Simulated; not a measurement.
# Vibrations at H_i in BiBrO (P4/nmm)

Which modes are local to H_i in BiBrO (P4/nmm), and how do they shift with mass?

Calculated with an electronic-structure code; plane-wave PAW DFT, PBEsol; finite-displacement force constants among the atoms nearest to a defect, the others at rest.

**1. The structure**

The cell holds 49 atoms: 16 Bi, 16 Br, 16 O and 1 H. Cell: a = 11.045 Å, b = 11.045 Å, c = 8.339 Å, α = 90.0°, β = 90.0°, γ = 90.0°. It derives from BiBrO (space group P4/nmm). Nearest the centre at fractional (0.501, 0.375, 0.428): H49 at 0.58 Å, Br8 at 1.40 Å, Br29 at 2.12 Å, Bi27 at 2.78 Å, Br43 at 3.20 Å, Br31 at 3.21 Å, Br18 at 3.66 Å, Br6 at 3.68 Å. The cell carries charge +1.

The cell's shortest repeat is 8.3 Å.

**2. Vibrational modes, charge +1**

Displacing only the atoms next to the defect is far cheaper than the whole cell and serves for modes that stay there; each atom costs up to six self-consistent solves.

The 5 atoms nearest to the defect's light atom are displaced in turn, the others stay at rest.

phon.qp1/input.yaml reads:

```yaml
crystal:
  lattice:
    - [7.81015042, 7.81015042, 0.0]
    - [-7.81015042, 7.81015042, 0.0]
    - [0.0, 0.0, 8.33899773]
  atoms:
    - { symbol: Bi, position: [0.12593039178, 0.12293793412, 0.8483722899] }
    - { symbol: Bi, position: [0.37081015892, 0.37430557695, 0.85515866942] }
    - { symbol: Bi, position: [0.11883576846, 0.37431141981, 0.14888678776] }
    - { symbol: Bi, position: [0.37533212579, 0.12027883578, 0.14723046959] }
    - { symbol: Br, position: [0.12335502694, 0.37431043877, 0.6622600501] }
    - { symbol: Br, position: [0.37311727052, 0.12241985572, 0.66046483951] }
    - { symbol: Br, position: [0.12419315696, 0.12447936222, 0.33632205285] }
    - { symbol: Br, position: [0.38233618285, 0.37430341344, 0.36680375441] }
    - { symbol: O, position: [-0.00015984124, -0.00066965216, -0.00180025564] }
    - { symbol: O, position: [0.25005940269, 0.24991659141, 0.00275620322] }
    - { symbol: O, position: [-0.00016098907, 0.25082546785, -0.00180083045] }
    - { symbol: O, position: [0.25042721146, -0.00096523534, -0.00068078089] }
    - { symbol: Bi, position: [0.12593074922, 0.62568652889, 0.84836395138] }
    - { symbol: Bi, position: [0.37408171235, 0.87431293244, 0.84556856978] }
    - { symbol: Bi, position: [0.12369696055, 0.87432019044, 0.1498351894] }
    - { symbol: Bi, position: [0.37533293965, 0.62834944103, 0.14721813362] }
    - { symbol: Br, position: [0.12527249299, 0.87429853502, 0.65992916118] }
    - { symbol: Br, position: [0.37310417911, 0.62618907501, 0.66046290421] }
    - { symbol: Br, position: [0.12418940793, 0.62413338688, 0.33632814491] }
    - { symbol: Br, position: [0.37561690976, 0.87430166238, 0.33569205973] }
    - { symbol: O, position: [-0.00016618614, 0.49778813717, -0.00181803003] }
    - { symbol: O, position: [0.25043610123, 0.74958710048, -0.00067885646] }
    - { symbol: O, position: [-0.00016571727, 0.74928709957, -0.00181410269] }
    - { symbol: O, position: [0.25006931554, 0.49869868448, 0.00275083004] }
    - { symbol: Bi, position: [0.62435815683, 0.12025858738, 0.84916804597] }
    - { symbol: Bi, position: [0.88081948761, 0.37430523447, 0.84750153835] }
    - { symbol: Bi, position: [0.62882105092, 0.37431479267, 0.14117237399] }
    - { symbol: Bi, position: [0.873747029, 0.12293588711, 0.14803270785] }
    - { symbol: Br, position: [0.61735814082, 0.37430723187, 0.62951797966] }
    - { symbol: Br, position: [0.87548919415, 0.12447268251, 0.66003501079] }
    - { symbol: Br, position: [0.62655316022, 0.12242206719, 0.33587727505] }
    - { symbol: Br, position: [0.87628160758, 0.37430307893, 0.33411312926] }
    - { symbol: O, position: [0.49985239358, -0.00114203231, -0.00179305121] }
    - { symbol: O, position: [0.74960296235, 0.24991568175, -0.00638722788] }
    - { symbol: O, position: [0.49982641976, 0.2498794835, -0.00183894001] }
    - { symbol: O, position: [0.74925635429, -0.00096617243, -0.00292930242] }
    - { symbol: Bi, position: [0.62435621029, 0.62836808645, 0.84916092384] }
    - { symbol: Bi, position: [0.87598500183, 0.87431613159, 0.84653959184] }
    - { symbol: Bi, position: [0.62561300137, 0.87431114615, 0.15084556903] }
    - { symbol: Bi, position: [0.87374434565, 0.6256892362, 0.14800666952] }
    - { symbol: Br, position: [0.62406764572, 0.87430716743, 0.66067432906] }
    - { symbol: Br, position: [0.8754885401, 0.62415095306, 0.66005277011] }
    - { symbol: Br, position: [0.62656058031, 0.62619957337, 0.33588943435] }
    - { symbol: Br, position: [0.87441685112, 0.874307534, 0.33646143508] }
    - { symbol: O, position: [0.49982644334, 0.49875440992, -0.00185128043] }
    - { symbol: O, position: [0.74925506181, 0.74959672571, -0.00293971324] }
    - { symbol: O, position: [0.49984657293, 0.74976487789, -0.00179388221] }
    - { symbol: O, position: [0.74960461583, 0.4987176307, -0.00639586424] }
    - { symbol: H, position: [0.49983571487, 0.3743455927, 0.49826825989] }
  host:
    repeats: [2, 2, 1]
    atoms:
      - { symbol: Bi, position: [0.25, 0.25, 0.84960258] }
      - { symbol: Bi, position: [0.75, 0.75, 0.84960258] }
      # ... 10 more atoms of the perfect host
total_charge: 1
basis:
  ecutwfc: 420
  xc_grid: 2
hamiltonian:
  xc: pbesol
kpoints:
  mp_grid: { grid: [1, 1, 1] }
scf:
  occupations: { method: fermi_dirac, width: 0.01 }
  max_iter: 100
output: {}
checkpoint:
  read: "../qp1.relax_smeared.run"
  write: "../phon.qp1.run"
  compress: false
  write_wavefunctions: false
  write_every: 100000
phonons:
  supercell: [1, 1, 1]
  displaced_sites: [1, 7, 26, 28, 48]
```

Launch:

```
dft run input.yaml --threads 4 --pin off --max-ram 7536MiB --backend cpu --events-out ev --progress --plain --runs-dir out
```

Numbers of over 12 decimals in the logs are rounded to 6 here.

Log:

```text
[... repeated set-up lines and file paths are left out, and long positions are rounded to six places ...]
Engine: dft, x86_64-unknown-linux-gnu
Pseudopotentials: kind: paw
Pseudopotential: Bi, paw, valence charge 15, recommended cutoff 420 eV (normal), Bi.paw
Pseudopotential: Br, paw, valence charge 7, recommended cutoff 420 eV (normal), Br.paw
Pseudopotential: O, paw, valence charge 6, recommended cutoff 420 eV (normal), O.paw
Pseudopotential: H, paw, valence charge 1, recommended cutoff 420 eV (normal), H.paw
Functional definition: PBEsol
  exchange = pbesol_x
  correlation = pbesol_c
Crystal: 49 atoms, lattice volume = 1017.332 Å³
Basis set: ecut = 420 eV, 19855 PW (Γ), exchange–correlation on 150×150×120 points (8 copies of the dense FFT grid, shifted against one another)
Bands: 273, of which v1, the nominal top of the filled ones, is band 224 counted from 1 (223 counted from 0)
Symmetry: 1 space group operations
k-points: 1
Non-local potential: Bi, projectors of the file, l = 0: 2, l = 1: 2, l = 2: 2, l = 3: 2
Non-local potential: Br, projectors of the file, l = 0: 2, l = 1: 2, l = 2: 2
Non-local potential: O, projectors of the file, l = 0: 2, l = 1: 2, l = 2: 1
Non-local potential: H, projectors of the file, l = 0: 2, l = 1: 1
PAW form: soft (Blöchl's): semilocal exchange-correlation on the pseudo side does not see the compensation charge
PAW frozen core: Bi, regenerated for the run's functional, and the local potential with it (the file was generated under x = pbe(κ = 0.804, μ = 0.219515), c = pbe(β = 0.066725))
PAW frozen core: Br, regenerated for the run's functional, and the local potential with it (the file was generated under x = pbe(κ = 0.804, μ = 0.219515), c = pbe(β = 0.066725))
PAW frozen core: O, regenerated for the run's functional, and the local potential with it (the file was generated under x = pbe(κ = 0.804, μ = 0.219515), c = pbe(β = 0.066725))
PAW one-centre angular grid: Bi, 590 points (default); XC on 64 Gauss nodes
PAW one-centre angular grid: Br, 110 points (default); XC on 64 Gauss nodes
PAW one-centre angular grid: O, 110 points (default); XC on 64 Gauss nodes
PAW one-centre angular grid: H, 110 points (default); XC on 64 Gauss nodes
Initial density: read from a saved state, or passed on in memory by an earlier SCF of this step, an earlier step, the calling program or the single point that the run made first
Initial wavefunctions: those read from a saved state, or passed on in memory by an earlier step or the calling program
Functional: x = pbesol(κ = 0.804, μ = 0.123457), c = pbesol(β = 0.046)
iter 1 solved again at ethr=8.74e-12 eV; its pass at ethr=3.10e-3 eV (dr2=3.92e-8 eV) is discarded
SCF iter   1: F=—  HF=-248666.672814 eV  |F-HF|=—  |Δ(HF+E_count)|=         —  Δρ=1.74e-6  dr2=3.94e-8  ethr=8.74e-12  ⟨swp⟩=2.0  Hψ=773  notcnv=0
preconditioner: auto → Resta (q_TF=auto, 2.380 Å⁻¹)  ε∞=3.3  [insulator: Δε(μ)=2.420 eV  Ē_g=16.423 eV  σ=0.010 eV  W_gap=1.00  n_scr=230 (ndim 8)  ℏωp=24.6 eV  f_vac=0.010  D(μ)=0.00/eV (n_scr^D=0)  ε∞_Penn≈3.3]
SCF iter   2: F=—  HF=-248666.672814 eV  |F-HF|=—  |Δ(HF+E_count)|=   2.24e-9  Δρ=1.09e-6  dr2=1.31e-8  ethr=8.74e-12  ⟨swp⟩=2.0  Hψ=323  notcnv=0
SCF iter   3: F=—  HF=-248666.672814 eV  |F-HF|=—  |Δ(HF+E_count)|=   2.15e-9  Δρ=6.66e-7  dr2=5.42e-9  ethr=2.92e-12  ⟨swp⟩=2.0  Hψ=340  notcnv=0
SCF iter   4: F=—  HF=-248666.672814 eV  |F-HF|=—  |Δ(HF+E_count)|=   1.31e-9  Δρ=1.51e-7  dr2=3.08e-10  ethr=1.21e-12  ⟨swp⟩=2.0  Hψ=401  notcnv=0
SCF iter   5: F=-248666.672814 eV  HF=-248666.672814 eV  |F-HF|=5.82e-11  |Δ(HF+E_count)|=  1.16e-10  Δρ=6.13e-8  dr2=3.94e-11  ethr=1.00e-12  ⟨swp⟩=5.0  Hψ=963  notcnv=0
SCF 1 converged in 5 iterations: F = -248666.672814 eV  dr2 = 3.94e-11
[...]
SCF 2 converged in 9 iterations: F = -248666.672785 eV  dr2 = 5.08e-12
[...]
SCF 7 converged in 6 iterations: F = -248666.672783 eV  dr2 = 5.47e-12
[...]
SCF 8 converged in 9 iterations: F = -248666.672794 eV  dr2 = 2.67e-12
[...]
SCF 9 converged in 6 iterations: F = -248666.672811 eV  dr2 = 5.45e-12
[...]
SCF 10 converged in 9 iterations: F = -248666.672795 eV  dr2 = 3.57e-12
[...]
SCF 11 converged in 6 iterations: F = -248666.672810 eV  dr2 = 5.34e-12
[...]
SCF 12 converged in 9 iterations: F = -248666.672796 eV  dr2 = 2.55e-12
[...]
SCF 13 converged in 6 iterations: F = -248666.672809 eV  dr2 = 5.52e-12
[...]
SCF 14 converged in 9 iterations: F = -248666.672809 eV  dr2 = 4.88e-12
[...]
SCF 27 converged in 6 iterations: F = -248666.672786 eV  dr2 = 4.29e-12
[...]
SCF 28 converged in 9 iterations: F = -248666.672785 eV  dr2 = 3.78e-12
[...]
SCF 29 converged in 6 iterations: F = -248666.672784 eV  dr2 = 4.28e-12
[...]
SCF 30 converged in 10 iterations: F = -248666.672784 eV  dr2 = 1.32e-12
[...]
SCF 31 converged in 6 iterations: F = -248666.672776 eV  dr2 = 5.27e-12
SCF converged after 5 iterations
Free energy (F): -248666.672814 eV
Harris-Foulkes:  -248666.672814 eV  (|F-HF|=5.82e-11)
Internal energy: -248666.672814 eV  (E = F + TS)
E sigma→0 (E₀):  -248666.672814 eV
Fermi energy:    8.219880 eV
--- Per-component energies (eV) ---
  E_band       = -1986.926012
  E_kinetic    = 9750.004436
  E_local      = -45966.619948  (includes V_loc(G=0)·N_el)
  E_nonlocal   = 10963.424758
  E_hartree    = 17055.107773
  E_xc         = -7770.804091
  E_vxc        = -5482.012933  (∫ρ·V_xc dr)
  E_paw        = -205833.874257  (= ΣΔE_a)
  E_vpaw       = -5361.968213  (= ΣTr[D̂ρ^β])
  E_aug_tail   = 0.030882  (compensation charges beyond the density's cutoff)
  E_ewald      = -26867.419333
  E_core_change = 3.476967  (= ΣΔE_core)
  E_smearing   = -0.000000  (= −TS)
  E_closure    = -0.000000  (closes the sum)
  E_deformation_potential = 14.006364  (in the stress; not in F)
  Σ components = -248666.672814   (vs F -248666.672814, Δ=0.00e0)
--- Forces (eV/Å), atoms counted from 1 ---
  atom   1  Bi    -0.00008436    -0.00082194    -0.00104740
  atom   2  Bi    -0.00000208     0.00108317    -0.00126260
  [... 3 atoms left out ...]
  atom   6  Br     0.00034972    -0.00037344     0.00039646
  [... 1 atom left out ...]
  atom   8  Br    -0.00347100    -0.00304895    -0.00255140
  [... 9 atoms left out ...]
  atom  18  Br    -0.00027199     0.00074609     0.00031225
  [... 8 atoms left out ...]
  atom  27  Bi    -0.00055044     0.00027649     0.00151480
  [... 1 atom left out ...]
  atom  29  Br     0.00279345     0.00325668     0.00334249
  [... 1 atom left out ...]
  atom  31  Br     0.00009097    -0.00008994     0.00041082
  [... 11 atoms left out ...]
  atom  43  Br    -0.00017296     0.00004653     0.00011236
  [... 1 atom left out ...]
  atom  45  O     -0.00019229     0.00119368     0.00084486
  [... 3 atoms left out ...]
  atom  49  H      0.00049710    -0.00029542    -0.00127600
  max |Σ_I F_I| component: 8.86e-7 eV/Å
--- Band table (eV) ---
  k-point 0: bands = ["-15.0413", "-15.0184", "-15.0121", "-15.0014", [... 265 left out ...] "13.3570", "13.5862", "13.7591", "13.9899"]
--- Phonons: 30 displaced members + reference (amplitude 0.0025 Å, Σ member SCF iterations 230) ---
  symmetry images taken by strict's conditions (phonons.symmetry_images: auto; settled by no image being taken that strict refuses)
  force constants formed among 5 of 49 sites (Bi 1, Br 7, Bi 26, Br 28, H 48); the other 44 at rest. The modes move the named sites alone.
  the frequencies, the zero-point energy and the sums are of the block with the acoustic sum rule laid on its rows. Row sums over every site: 1.8e-4 eV/Å² at the most
  transpose residual: 7.8e-5 eV/Å²
  largest component of a force at the reference: 3.5e-3 eV/Å on a named site, 1.7e-3 eV/Å on a site at rest
  frequencies among the named sites at Γ of the cell (cm⁻¹): 58.21 74.83 75.63 76.83 77.54 88.12 95.31 117.55 120.88 122.45 128.78 207.56 565.25 658.72 962.31
  unstable modes among the named sites: 0
  frequencies as built, with no sum rule (cm⁻¹): 58.21 74.83 75.63 76.83 77.54 88.12 95.31 117.55 120.88 122.45 128.78 207.56 565.26 658.72 962.31
  zero-point energy: 0.212631 eV/cell   skipped modes (ω ≤ 0): 0
  not written: the harmonic force-constant file, the file of eigenvectors (these modes' are written with the force constants), the density of states and the dispersion, which are of every site
```

Run time: 89 s. Hardware: 4 threads of Intel Xeon Platinum 8559C (Emerald Rapids), shared host; peak memory 1.3 GiB; 5.5 min of CPU time.

Frequencies (cm⁻¹): 58, 75, 76, 77, 78, 88, 95, 118, 121, 122, 129, 208, 565, 659, 962.

The highest modes, neighbours within 0.3 cm⁻¹ together, with the atoms that hold the largest share of the mass-weighted motion:

| mode (cm⁻¹) | modes | mostly on | share |
| --- | --- | --- | --- |
| 962 | 1 | H49 | 0.99 |
| 659 | 1 | H49 | 1.00 |
| 565 | 1 | H49 | 0.99 |
| 208 | 1 | 2 Br atoms | 1.00 |
| 129 | 1 | 2 Bi atoms | 1.00 |
| 122 | 1 | 2 Bi atoms | 1.00 |
| 121 | 1 | 2 Bi atoms | 1.00 |
| 118 | 1 | 2 Bi atoms | 0.99 |
| 95 | 1 | 2 Bi atoms | 1.00 |
| 88 | 1 | 2 Bi atoms | 0.97 |
| 78 | 1 | 2 Br atoms | 1.00 |
| 77 | 1 | 2 Br atoms | 1.00 |

Displacements in the mode at 962 cm⁻¹, the longest set to 1:

| atom | x | y | z |
| --- | --- | --- | --- |
| H49 | -0.54 | -0.54 | -0.65 |

The same force constants with one atom's mass changed (harmonic; one of equivalent atoms and modes; a selection: the three modes with most weight on each atom were tried, and rows pass where the shift fits the atom's share). 0.113 u is the muon, whose zero-point motion makes the harmonic value poor.

| atom | mass (u) | new mass (u) | mode (cm⁻¹) | with the new mass (cm⁻¹) | old over new |
| --- | --- | --- | --- | --- | --- |
| H49 | 1.008 | 0.113 | 962 | 2862 | 0.336 |
| H49 | 1.008 | 0.113 | 659 | 1962 | 0.336 |
| H49 | 1.008 | 0.113 | 565 | 1680 | 0.337 |
| H49 | 1.008 | 2.014 | 962 | 683 | 1.410 |
| H49 | 1.008 | 2.014 | 659 | 467 | 1.412 |
| H49 | 1.008 | 2.014 | 565 | 401 | 1.408 |
| H49 | 1.008 | 3.016 | 962 | 559 | 1.721 |
| H49 | 1.008 | 3.016 | 659 | 382 | 1.725 |
| H49 | 1.008 | 3.016 | 565 | 329 | 1.717 |

**3. Summary of results**

* atoms displaced: 5
* highest modes: 962, 659, 565, 208 cm⁻¹
* highest mode lies on: H49, share 0.99

**Reading.** The highest mode among the displaced atoms lies at 962 cm⁻¹, with a share of 0.99 on H49. More than 3 % above the host's highest zone-centre mode (508 cm⁻¹, from a linear-response run of the host's unit cell, which may be at another functional or a lower cutoff, so it is good to some per cent) lie 962 cm⁻¹ (H49), 659 cm⁻¹ (H49), 565 cm⁻¹ (H49). A mode above the host's spectrum can't spread into the crystal, and holding atoms can only lower the highest mode, so that one is local unless the host has higher modes off the zone centre. In the relaxed cell the nearest neighbours of H49 are Br29 at 1.70 Å, Br8 at 1.70 Å and Bi2 at 3.30 Å. Deuterium moves the 962 cm⁻¹ mode to 683 cm⁻¹, a ratio of 1.410 against √2 = 1.414 for a hydrogen on a fixed wall. Limits: harmonic modes at zero temperature, the far atoms held, one cell of 49 atoms sampled at the zone centre, and PBEsol's own bond lengths, which move frequencies by a few per cent.

[Logs are printed without paths, hosts, clocks, repeated set-up lines and the standing remarks that a program may print on its own settings, such as how far it seeks lower states.]

[Hosts, paths, dates, database ids (printed as entryN), source tags and the programs' standing remarks are cut or masked in the printed files.]

[For some hosts the program warned that the k-mesh of the response run may be too coarse for force constants and the static dielectric constant; such warnings are not shown here.]
